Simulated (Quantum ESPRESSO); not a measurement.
# ScS (Fm-3m): functionals and potentials for phonons, part 2 of 3

Aim: how far do the phonons of ScS (Fm-3m) hang on the functional and the potentials?

Quantum ESPRESSO 7.5; DFT LDA, scalar-relativistic, plane waves, PseudoDojo norm-conserving pseudopotentials.

So far. Step 5 (Linear response at Γ): The acoustic modes at Γ come out as far as 1.6 cm⁻¹ from zero, where they should vanish, a small numerical error.

The database entry behind the starting cell differs from later determinations by our own check (about 0.5 % short, Sc-poor sample), so it need not match the best structure at ambient conditions.

**6. Zone-centre analysis**

A rigid shift of the crystal must cost nothing, but grids and finite bases break this; the acoustic sum rule is imposed before the matrix is diagonalised again.

Input file dynmat.in:

```
 &input
    fildyn='g.dyn',
    asr='simple',
    fileig='dynmat.eig',
 /
```

On the command line:

```bash
$ dynmat.x -in dynmat.in > dynmat.out
```

The program printed:

```text
[banner, memory and clock lines left out]
Program DYNMAT v.7.5

     Reading Dynamical Matrix from file g.dyn
     ...Force constants read
     ...epsilon and Z* not read (not found on file)
     A direction for q was not specified:TO-LO splitting will be absent

     Polarizability (A^3 units)
     multiply by 1.000000 for Clausius-Mossotti correction
         0.000000    0.000000    0.000000
         0.000000    0.000000    0.000000
         0.000000    0.000000    0.000000

     IR activities are in (D/A)^2/amu units

# mode   [cm-1]    [THz]      IR
    1     -0.00   -0.0000    0.0000
    2      0.00    0.0000    0.0000
    3      0.00    0.0000    0.0000
    4    338.68   10.1533    0.0000
    5    338.68   10.1533    0.0000
    6    338.68   10.1533    0.0000
```

Run time: 0.68 s. Hardware: 1 thread of Intel Xeon at 2.70GHz, shared host.

Unit eigenvectors of the mass-weighted matrix after the sum rule; no LO-TO term. The modes at Γ (shares of kinetic energy by element, %):

```tsv
mode	frequency (cm⁻¹)	symmetry	Sc %	S %
1	0.0	acoustic	58	42
2	0.0	acoustic	58	42
3	0.0	acoustic	58	42
4	338.7	T1u	42	58
5	338.7	T1u	42	58
6	338.7	T1u	42	58
```

Displacements in mode 5 (338.7 cm⁻¹), the largest set to 1:
```
Sc1  0.00  0.00 -0.71
S2   0.00  0.00  1.00
```

The rule moves no optical mode by more than 0.1 cm⁻¹.

**7. Relaxation, PBE, PseudoDojo NC**

Each level has its own equilibrium cell, and frequencies belong to that cell.

The potential files change with the level, under the same file names as before.

This step: DFT PBE, scalar-relativistic, plane waves, PseudoDojo norm-conserving pseudopotentials (Quantum ESPRESSO 7.5).

Input file relax.in:

```
 &control
    calculation='vc-relax',
    prefix='x',
    outdir='./tmp',
    pseudo_dir='./pseudo',
    tprnfor=.true.,
    tstress=.true.,
    forc_conv_thr=2.0d-05,
    etot_conv_thr=1.0d-07,
    nstep=40,
 /
 &system
    ibrav=0,
    nat=2,
    ntyp=2,
    ecutwfc=94,
    occupations='smearing',
    smearing='mv',
    degauss=0.02,
 /
 &electrons
    conv_thr=1.0d-11,
    mixing_beta=0.7,
    electron_maxstep=100,
 /
 &ions
 /
 &cell
    press_conv_thr=0.2,
 /
ATOMIC_SPECIES
 Sc     44.9559  Sc.upf
 S      32.0600  S.upf
CELL_PARAMETERS angstrom
     0.000000000    2.548698469    2.548698469
     2.548698469    0.000000000    2.548698469
     2.548698469    2.548698469    0.000000000
ATOMIC_POSITIONS crystal
 Sc     0.500000000   0.500000000   0.500000000
 S      0.000000000   0.000000000   0.000000000
K_POINTS automatic
 12 12 12 0 0 0
```

On the command line:

```bash
$ OMP_NUM_THREADS=1 mpirun -n 4 pw.x -nk 4 -in relax.in > relax.out
```

The program printed:

```text
[banners, grids, parts of the stress and lines that vanish by symmetry left out]
[banner, memory and clock lines left out]
Program PWSCF v.7.5

[...]
kinetic-energy cutoff     =      94.0000  Ry
     charge density cutoff     =     376.0000  Ry
     scf convergence threshold =      1.0E-11
[...]
energy convergence thresh.=      1.0E-07
     force convergence thresh. =      2.0E-05
     press convergence thresh. =      2.0E-01
     Exchange-correlation= PBE
                           (   1   4   3   4   0   0   0)
[...]
48 Sym. Ops., with inversion, found
[...]
number of k points=    72  Marzari-Vanderbilt smearing, width (Ry)=  0.0200
[...]
End of self-consistent calculation
[...]
the Fermi energy is    13.0672 ev
!    total energy              =    -119.06973147 Ry
[...]
press convergence thresh. =      2.0E-01
     Exchange-correlation= PBE
                           (   1   4   3   4   0   0   0)
[...]
48 Sym. Ops., with inversion, found
[...]
number of k points=    72  Marzari-Vanderbilt smearing, width (Ry)=  0.0200
[...]
c_bands:  2 eigenvalues not converged
     c_bands:  2 eigenvalues not converged
     c_bands:  2 eigenvalues not converged
[...]
End of self-consistent calculation
[...]
the Fermi energy is    12.1134 ev
!    total energy              =    -119.07384168 Ry
[...]
convergence has been achieved in  11 iterations
[...]
atom    1 type  1   force =    -0.00000000    0.00000000    0.00000000
     atom    2 type  2   force =     0.00000000    0.00000000   -0.00000000
     Total force =     0.000000     Total SCF correction =     0.000000
[...]
total   stress  (Ry/bohr**3)                   (kbar)     P=        0.00
[...]
XML data file, charge density, pseudopotentials, collected wavefunctions
```

It took 90 s on 4 MPI ranks; 6 min of CPU time.

Relaxation path:

```tsv
step	energy less that of the first step (eV)	largest force (eV/Å)	pressure (GPa)	volume (Å³)
1	0.0000	0.0000	8.00	33.11
2	-0.0465	0.0000	3.05	34.48
3	-0.0558	0.0000	0.30	35.38
4	-0.0559	0.0000	0.01	35.48
5	-0.0559	0.0000	0.00	35.49
6	-0.0559	0.0000	0.00	35.49
```

```tsv
conventional cell, symmetrised	before	after	change
a (Å)	5.097	5.217	+2.3 %
b (Å)	5.097	5.217	+2.3 %
c (Å)	5.097	5.217	+2.3 %
volume (Å³/atom)	16.56	17.74	+7.2 %
```

Final coordinates:

```xyz
2
Lattice="0.0000 2.6083 2.6083 2.6083 0.0000 2.6083 2.6083 2.6083 0.0000" Properties=species:S:1:pos:R:3 pbc="T T T"
Sc    2.6083    2.6083    2.6083
S     0.0000    0.0000    0.0000
```

Read from the output:

- volume per atom: 17.74 Å³
- pressure: 0 GPa

The volume changes by +7.2 % from the cell with which this run began.

**8. Self-consistent run for the response, PBE, PseudoDojo NC**

Input file scf.in:

```
 &control
    calculation='scf',
    prefix='x',
    outdir='./tmp',
    pseudo_dir='./pseudo',
    tprnfor=.true.,
    tstress=.true.,
 /
 &system
    ibrav=0,
    nat=2,
    ntyp=2,
    ecutwfc=78.0,
    occupations='smearing',
    smearing='mv',
    degauss=0.02,
 /
 &electrons
    conv_thr=1.0d-12,
    mixing_beta=0.7,
    electron_maxstep=100,
 /
ATOMIC_SPECIES
 Sc     44.9559  Sc.upf
 S      32.0600  S.upf
CELL_PARAMETERS angstrom
     0.000000000    2.608285376    2.608285376
     2.608285376    0.000000000    2.608285376
     2.608285376    2.608285376    0.000000000
ATOMIC_POSITIONS crystal
 Sc     0.500000000   0.500000000   0.500000000
 S      0.000000000   0.000000000   0.000000000
K_POINTS automatic
 12 12 12 0 0 0
```

On the command line:

```bash
$ OMP_NUM_THREADS=1 mpirun -n 4 pw.x -nk 4 -in scf.in > scf.out
```

The program printed:

```text
[banners, grids, parts of the stress and lines that vanish by symmetry left out]
[banner, memory and clock lines left out]
Program PWSCF v.7.5

[...]
kinetic-energy cutoff     =      78.0000  Ry
     charge density cutoff     =     312.0000  Ry
     scf convergence threshold =      1.0E-12
[...]
Exchange-correlation= PBE
                           (   1   4   3   4   0   0   0)
[...]
48 Sym. Ops., with inversion, found
[...]
number of k points=    72  Marzari-Vanderbilt smearing, width (Ry)=  0.0200
[...]
End of self-consistent calculation
[...]
the Fermi energy is    12.1134 ev
!    total energy              =    -119.07380990 Ry
[...]
convergence has been achieved in  10 iterations
[...]
atom    1 type  1   force =     0.00000000   -0.00000000    0.00000000
     atom    2 type  2   force =    -0.00000000   -0.00000000    0.00000000
     Total force =     0.000000     Total SCF correction =     0.000000
[...]
total   stress  (Ry/bohr**3)                   (kbar)     P=       -0.22
[...]
XML data file, charge density, pseudopotentials, collected wavefunctions
```

Elapsed: 13 s, on 4 MPI ranks.

This step gave:

```yaml
pressure: -0.02200 GPa
```

**9. Linear response at Γ, PBE, PseudoDojo NC**

It starts from a fresh copy of the ground state of step 8.

Input file ph.in:

```
phonons
 &inputph
    prefix='x',
    outdir='./tmp',
    fildyn='g.dyn',
    tr2_ph=1.0d-18,
    alpha_mix(1)=0.4,
    nmix_ph=8,
 /
0.000000000000 0.000000000000 0.000000000000
```

On the command line:

```bash
$ OMP_NUM_THREADS=1 mpirun -n 4 ph.x -nk 4 -in ph.in > ph.out
```

The program printed:

```text
[banners, grids, parts of the stress and lines that vanish by symmetry left out]
[banner, memory and clock lines left out]
Program PHONON v.7.5

[...]
Exchange-correlation= PBE
                           (   1   4   3   4   0   0   0)
[...]
kinetic-energy cut-off    =      78.0000  Ry
     charge density cut-off    =     312.0000  Ry
     convergence threshold     =      1.0E-18
[...]
Exchange-correlation= PBE
                           (   1   4   3   4   0   0   0)
[...]
q = (   0.0000000   0.0000000   0.0000000 )
     49 Sym.Ops. (with q -> -q+G )
     G cutoff =  384.0014  (  22227 G-vectors)     FFT grid: ( 40, 40, 40)
     number of k points=    72  Marzari-Vanderbilt smearing, width (Ry)=  0.0200
[...]
Mode symmetry, O_h (m-3m)  point group:
[...]
Representation #   1 modes #   1   2   3
[...]
End of self-consistent calculation
     Convergence has been achieved
     Representation #   2 modes #   4   5   6
[...]
End of self-consistent calculation
     Convergence has been achieved
[...]
q = (    0.000000000   0.000000000   0.000000000 )
[...]
freq (    1) =      -0.099063 [THz] =      -3.304384 [cm-1]
     freq (    2) =      -0.099063 [THz] =      -3.304384 [cm-1]
     freq (    3) =      -0.099063 [THz] =      -3.304384 [cm-1]
     freq (    4) =       9.108199 [THz] =     303.816818 [cm-1]
     freq (    5) =       9.108199 [THz] =     303.816818 [cm-1]
     freq (    6) =       9.108199 [THz] =     303.816818 [cm-1]
[...]
Mode symmetry, O_h (m-3m)  point group:
     freq (   1-   3) =         -3.3  [cm-1]   --> T_1u G_15  G_4- I
     freq (   4-   6) =        303.8  [cm-1]   --> T_1u G_15  G_4- I
```

The job ended after 2.8 min (4 MPI ranks).

Read from the output:

| Item | Value |
| --- | --- |
| largest acoustic frequency at the zone centre before the sum rule | -3.3 cm⁻¹ |
| highest optical zone-centre mode (no LO-TO term) | 303.8 cm⁻¹ |
| lowest optical zone-centre mode | 303.8 cm⁻¹ |

The acoustic modes at Γ come out as far as 3.3 cm⁻¹ from zero, where they should vanish, a small numerical error.

**10. Modes with the sum rule, PBE, PseudoDojo NC**

dynmat.in is that of step 6.

On the command line:

```bash
$ dynmat.x -in dynmat.in > dynmat.out
```

The program printed:

```text
[banner, memory and clock lines left out]
Program DYNMAT v.7.5

     Reading Dynamical Matrix from file g.dyn
     ...Force constants read
     ...epsilon and Z* not read (not found on file)
     A direction for q was not specified:TO-LO splitting will be absent

     Polarizability (A^3 units)
     multiply by 1.000000 for Clausius-Mossotti correction
         0.000000    0.000000    0.000000
         0.000000    0.000000    0.000000
         0.000000    0.000000    0.000000

     IR activities are in (D/A)^2/amu units

# mode   [cm-1]    [THz]      IR
    1     -0.00   -0.0000    0.0000
    2     -0.00   -0.0000    0.0000
    3      0.00    0.0000    0.0000
    4    303.83    9.1086    0.0000
    5    303.83    9.1086    0.0000
    6    303.83    9.1086    0.0000
```

Wall time 0.72 s (1 thread).

Unit eigenvectors of the mass-weighted matrix after the sum rule; no LO-TO term. The modes at Γ (shares of kinetic energy by element, %):

```tsv
mode	frequency (cm⁻¹)	symmetry	Sc %	S %
1	0.0	acoustic	58	42
2	0.0	acoustic	58	42
3	0.0	acoustic	58	42
4	303.8	T1u	42	58
5	303.8	T1u	42	58
6	303.8	T1u	42	58
```

With PBE and PseudoDojo NC the highest optical mode lies at 304 cm⁻¹, -10.3 % from the first level, in a cell 7.2 % larger.

**11. A frozen mode, PBE, PseudoDojo NC**

The atoms are moved along one mode, by 0.015 Å at most in any Cartesian component, and the restoring forces give its frequency without the response code: a check of the response kernel of this functional.

frozen.in, as its differences from scf.in of step 8:

```diff
@@ -6,3 +6,2 @@
     tprnfor=.true.,
-    tstress=.true.,
  /
@@ -18,3 +17,3 @@
  &electrons
-    conv_thr=1.0d-12,
+    conv_thr=1.0d-11,
     mixing_beta=0.7,
@@ -30,4 +29,4 @@
 ATOMIC_POSITIONS crystal
- Sc     0.500000000   0.500000000   0.500000000
- S      0.000000000   0.000000000   0.000000000
+ Sc     0.503839894   0.498272123   0.497626888
+ S     -0.005384865   0.002422790   0.003328115
 K_POINTS automatic
```

On the command line:

```bash
$ OMP_NUM_THREADS=1 mpirun -n 4 pw.x -nk 4 -in frozen.in > frozen.out
```

The program printed:

```text
[banner, memory and clock lines left out]
Program PWSCF v.7.5

     G-vector sticks info

     bravais-lattice index     =            0
     lattice parameter (alat)  =       6.9706  a.u.
     unit-cell volume          =     239.4925 (a.u.)^3
     number of atoms/cell      =            2
     number of atomic types    =            2
     number of electrons       =        17.00
     number of Kohn-Sham states=           13
     kinetic-energy cutoff     =      78.0000  Ry
     charge density cutoff     =     312.0000  Ry
     scf convergence threshold =      1.0E-11
     mixing beta               =       0.7000
     number of iterations used =            8  plain     mixing
     Exchange-correlation= PBE
                           (   1   4   3   4   0   0   0)

     celldm(1)=   6.970581  celldm(2)=   0.000000  celldm(3)=   0.000000
     celldm(4)=   0.000000  celldm(5)=   0.000000  celldm(6)=   0.000000

     crystal axes: (cart. coord. in units of alat)
               a(1) = (   0.000000   0.707107   0.707107 )
               a(2) = (   0.707107   0.000000   0.707107 )
               a(3) = (   0.707107   0.707107   0.000000 )

     reciprocal axes: (cart. coord. in units 2 pi/alat)
               b(1) = ( -0.707107  0.707107  0.707107 )
               b(2) = (  0.707107 -0.707107  0.707107 )
               b(3) = (  0.707107  0.707107 -0.707107 )

     PseudoPot. # 1 for Sc read from file:
     ./pseudo/Sc.upf
     Pseudo is Norm-conserving + core correction, Zval = 11.0
     Using radial grid of 1662 points,  6 beta functions with:
                l(1) =   0
                l(2) =   0
                l(3) =   1
                l(4) =   1
                l(5) =   2
                l(6) =   2

     PseudoPot. # 2 for S  read from file:
     ./pseudo/S.upf
     Pseudo is Norm-conserving + core correction, Zval =  6.0
     Using radial grid of 1148 points,  6 beta functions with:
                l(1) =   0
                l(2) =   0
                l(3) =   1
                l(4) =   1
                l(5) =   2
                l(6) =   2

     atomic species   valence    mass     pseudopotential
     Sc               11.00    44.95590     Sc( 1.00)
     S                 6.00    32.06000     S ( 1.00)

     No symmetry found

   Cartesian axes

     site n.     atom                  positions (alat units)
         1        Sc     tau(   1) = (   0.7042069   0.7081440   0.7086002  )
         2        S      tau(   2) = (   0.0040665  -0.0014543  -0.0020945  )

     number of k points=   868  Marzari-Vanderbilt smearing, width (Ry)=  0.0200

     Number of k-points >= 100: set verbosity='high' to print them.

     Dense  grid:    22227 G-vectors     FFT dimensions: (  40,  40,  40)

     Initial potential from superposition of free atoms

     starting charge      16.9973, renormalised to      17.0000
     Starting wfcs are   14 randomized atomic wfcs

     per-process dynamical memory:   143.1 Mb

     Self-consistent Calculation

     iteration #  1     ecut=    78.00 Ry     beta= 0.70
     Davidson diagonalization with overlap
     ethr =  1.00E-02,  avg # of iterations =  2.9

     Threshold (ethr) on eigenvalues was too large:
     Diagonalizing with lowered threshold

     Davidson diagonalization with overlap
     ethr =  2.81E-04,  avg # of iterations =  4.3

     total energy              =    -119.05326481 Ry
     estimated scf accuracy    <       0.04886403 Ry

     iteration #  2     ecut=    78.00 Ry     beta= 0.70
     Davidson diagonalization with overlap
     ethr =  2.87E-04,  avg # of iterations =  3.5

     total energy              =    -119.06333725 Ry
     estimated scf accuracy    <       0.04483848 Ry

     iteration #  3     ecut=    78.00 Ry     beta= 0.70
     Davidson diagonalization with overlap
     ethr =  2.64E-04,  avg # of iterations =  2.2

     total energy              =    -119.07345348 Ry
     estimated scf accuracy    <       0.00033986 Ry

     iteration #  4     ecut=    78.00 Ry     beta= 0.70
     Davidson diagonalization with overlap
     ethr =  2.00E-06,  avg # of iterations =  5.6

     total energy              =    -119.07358034 Ry
     estimated scf accuracy    <       0.00006515 Ry

     iteration #  5     ecut=    78.00 Ry     beta= 0.70
     Davidson diagonalization with overlap
     ethr =  3.83E-07,  avg # of iterations =  2.5

     total energy              =    -119.07359459 Ry
     estimated scf accuracy    <       0.00000024 Ry

     iteration #  6     ecut=    78.00 Ry     beta= 0.70
     Davidson diagonalization with overlap
     ethr =  1.40E-09,  avg # of iterations =  4.8

     total energy              =    -119.07359493 Ry
     estimated scf accuracy    <       0.00000009 Ry

     iteration #  7     ecut=    78.00 Ry     beta= 0.70
     Davidson diagonalization with overlap
     ethr =  5.02E-10,  avg # of iterations =  3.4

     total energy              =    -119.07359496 Ry
     estimated scf accuracy    <       0.00000001 Ry

     iteration #  8     ecut=    78.00 Ry     beta= 0.70
     Davidson diagonalization with overlap
     ethr =  7.03E-11,  avg # of iterations =  2.1

     total energy              =    -119.07359496 Ry
     estimated scf accuracy    <          6.3E-10 Ry

     iteration #  9     ecut=    78.00 Ry     beta= 0.70
     Davidson diagonalization with overlap
     ethr =  3.71E-12,  avg # of iterations =  4.1

     total energy              =    -119.07359496 Ry
     estimated scf accuracy    <          3.4E-10 Ry

     iteration # 10     ecut=    78.00 Ry     beta= 0.70
     Davidson diagonalization with overlap
     ethr =  1.99E-12,  avg # of iterations =  2.0

     End of self-consistent calculation

     Number of k-points >= 100: set verbosity='high' to print the bands.

     the Fermi energy is    12.1124 ev

!    total energy              =    -119.07359496 Ry
     estimated scf accuracy    <          5.4E-12 Ry
     smearing contrib. (-TS)   =      -0.00015489 Ry
     internal energy E=F+TS    =    -119.07344007 Ry

     The total energy is F=E-TS. E is the sum of the following terms:
     one-electron contribution =     -30.73369375 Ry
     hartree contribution      =      21.96030300 Ry
     xc contribution           =     -22.69198086 Ry
     ewald contribution        =     -87.60806846 Ry

     convergence has been achieved in  10 iterations

     Forces acting on atoms (cartesian axes, Ry/au):

     atom    1 type  1   force =     0.00636291   -0.00227050   -0.00327083
     atom    2 type  2   force =    -0.00636291    0.00227050    0.00327083

     Total force =     0.010615     Total SCF correction =     0.000000

     XML data file, charge density, pseudopotentials, collected wavefunctions
```

Run time: 2.1 min. Hardware: 4 MPI ranks; 8.4 min of CPU time.

Numbers from this step:

```
frequency from the forces      : 304.1 cm⁻¹
frequency from linear response : 303.8 cm⁻¹
```

The forces give 304.1 cm⁻¹ against 303.8 cm⁻¹ from linear response after the sum rule.

[end of part 2 of 3]

[Host names and launcher messages were left out of these logs when they were recorded.]

[Logs are printed without paths, hosts, clocks, repeated set-up lines and the standing remarks that a program may print on its own settings, such as how far it seeks lower states.]

[Hosts, paths, dates, database ids (printed as entryN), source tags and the programs' standing remarks are cut or masked in the printed files.]
